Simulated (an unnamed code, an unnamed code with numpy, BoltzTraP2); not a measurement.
# WS2 (Tungstenite): deformation potentials from strained cells, part 2 of 2

Wanted: volume and shear deformation potentials of WS2 (Tungstenite), with elastic constants from the same runs. The cell was relaxed beforehand at this level; its volume lies 4.8 % under that of the starting entry.

unnamed code; DFT PBEsol+D4, scalar-relativistic, plane waves, PAW.

So far. Step 5 (Strained cell: uniform, -0.5 %): The pressure is 1.35 GPa.

## 9. Strained cell: along z, -0.5 % (continued)

From the run's Fermi level; bands 1 to 13 are filled. Levels at the listed points:

```
     k1       k2      k3  band 11 (eV)  band 12 (eV)  band 13 (eV)  band 14 (eV)  band 15 (eV)  band 16 (eV)
      0  -0.1808  0.1808        -3.646         -2.47        -2.123        0.3185          1.74         2.155
-0.1808        0  0.1808        -3.646         -2.47        -2.123        0.3185          1.74         2.155
-0.1808   0.1808       0        -3.646         -2.47        -2.123        0.3185          1.74         2.155
-0.1668      0.5  0.1668        -4.663        -3.688        -1.264         0.723         1.809          2.97
-0.1668   0.1668     0.5        -4.663        -3.688        -1.264         0.723         1.809          2.97
    0.5  -0.1668  0.1668        -4.663        -3.688        -1.264         0.723         1.809          2.97
    0.5      0.5     0.5        -2.805        -2.805       -0.4441         1.739         1.739         1.847
```

The relaxation ends 0.4 meV an atom lower, with a largest force component of 3.7e-4 eV/Å.

## 10. Deformation potentials

Levels of different cells share no zero. Differences between bands need none; single edges are taken against a deep semicore band.

This step: DFT PBEsol+D4, scalar-relativistic, plane waves, PAW (unnamed code with numpy post-processing).

This step gave:

```yaml
modulus_for_uniform_scaling_voigt: 86.8 GPa
conduction_volume_potential: 4.027 eV, from the deepest semicore band
valence_volume_potential: 1.679 eV, from the deepest semicore band
longitudinal_constants: 267.8, 267.8, 61.9 GPa, along x, y and z of the run's Cartesian frame, ions relaxed
effective_acoustic_potentials: 4.15, 5.11 eV, electrons and holes, as the scattering model takes them: the volume part, with a shear part where a uniaxial potential or b and d were obtained; below cubic symmetry the r.m.s. over the strain directions that were run, each counted once
bulk_modulus: 51.4 GPa
volume_deformation_potential_of_the_gap: 2.348 eV, dE_gap/dlnV
pressure_coefficient_of_the_gap: -85.7 meV/GPa
```

Central differences at +-0.005; hydro per unit volume strain; mean over a degenerate set; potential at the nuclei: smooth potential under a Gaussian of 0.2 Å, mean over atoms; neither reference gives absolute potentials. Deformation, by row:

```
strain        band             point  kx (Å⁻¹)  ky (Å⁻¹)  kz (Å⁻¹)  dE/d(strain), from the electrostatic potential at the nuclei (eV)  the same from the deepest semicore band (eV)  lowest branch less the mean (eV)  highest branch less the mean (eV)
 hydro  conduction    (0,0.18,-0.18)     0.363    -0.628         0                                                                  -                                         4.027                                 -                                  -
 hydro  conduction  (0.17,0.5,-0.17)     0.669    -1.159    -0.176                                                                  -                                        -3.607                                 -                                  -
 hydro     valence                 T         0         0    -0.527                                                                  -                                         1.679                                 -                                  -
    xx  conduction    (0,0.18,-0.18)     0.363    -0.628         0                                                                  -                                         5.575                                 -                                  -
    xx  conduction    (0,0.18,-0.18)    -0.726         0         0                                                                  -                                         6.399                                 -                                  -
    xx  conduction  (0.17,0.5,-0.17)     0.669    -1.159    -0.176                                                                  -                                        -5.828                                 -                                  -
    xx  conduction  (0.17,0.5,-0.17)    -0.669     1.159    -0.176                                                                  -                                        -5.806                                 -                                  -
    xx     valence                 T         0         0    -0.527                                                                  -                                         5.089                                 -                                  -
    zz  conduction    (0,0.18,-0.18)     0.363    -0.628         0                                                                  -                                         0.403                                 -                                  -
    zz  conduction  (0.17,0.5,-0.17)     0.669    -1.159    -0.176                                                                  -                                         0.785                                 -                                  -
    zz     valence                 T         0         0    -0.527                                                                  -                                        -5.122                                 -                                  -
```

One per cent more volume, by uniform scaling, moves the gap of 0.79 eV by +23 meV.

## 11. Results

```
modulus for uniform scaling (Voigt)     : 86.8 GPa
conduction volume potential             : 4.027 eV, from the deepest semicore band
valence volume potential                : 1.679 eV, from the deepest semicore band
longitudinal constants                  : 267.8, 267.8, 61.9 GPa, along x, y and z of the run's Cartesian frame, ions relaxed
effective acoustic potentials           : 4.15, 5.11 eV, electrons and holes, as the scattering model takes them: the volume part, with a shear part where a uniaxial potential or b and d were obtained; below cubic symmetry the r.m.s. over the strain directions that were run, each counted once
bulk modulus                            : 51.4 GPa
volume deformation potential of the gap : 2.348 eV, dE_gap/dlnV
pressure coefficient of the gap         : -85.7 meV/GPa
```

The gap changes by 2.35 eV per unit of uniform volume strain, and by -86 meV per GPa of hydrostatic pressure. Uniform shrinking of the cell narrows the gap. Pressure strains the axes unevenly, the soft one most, so the pressure coefficient follows from the strain along each axis and is not the volume potential over the bulk modulus. Differences between bands need no reference. Shifts of a single edge depend on the reference, and the one used here is not absolute. Spin–orbit coupling is left out, which can shift and split bands of the heavier elements. Below cubic symmetry pressure strains the axes unequally, so the pressure coefficient is built from the potentials along the axes and differs from −a/B.

Cost of the run (unnamed code, relaxation of atoms and states at listed k-points, PBEsol+D4, WS2, 3 atoms, k-mesh 9×9×9, cutoff 420 eV): 5 s of wall time on 2 threads of AMD EPYC 9R45 (Zen 5), shared host.

[Launcher and loader lines and one remark on files are left out of these logs.]

[Logs are printed without paths, hosts, clocks, repeated set-up lines and the standing remarks that a program may print on its own settings, such as how far it seeks lower states.]

[Hosts, paths, dates, database ids (printed as entryN), source tags and the programs' standing remarks are cut or masked in the printed files.]
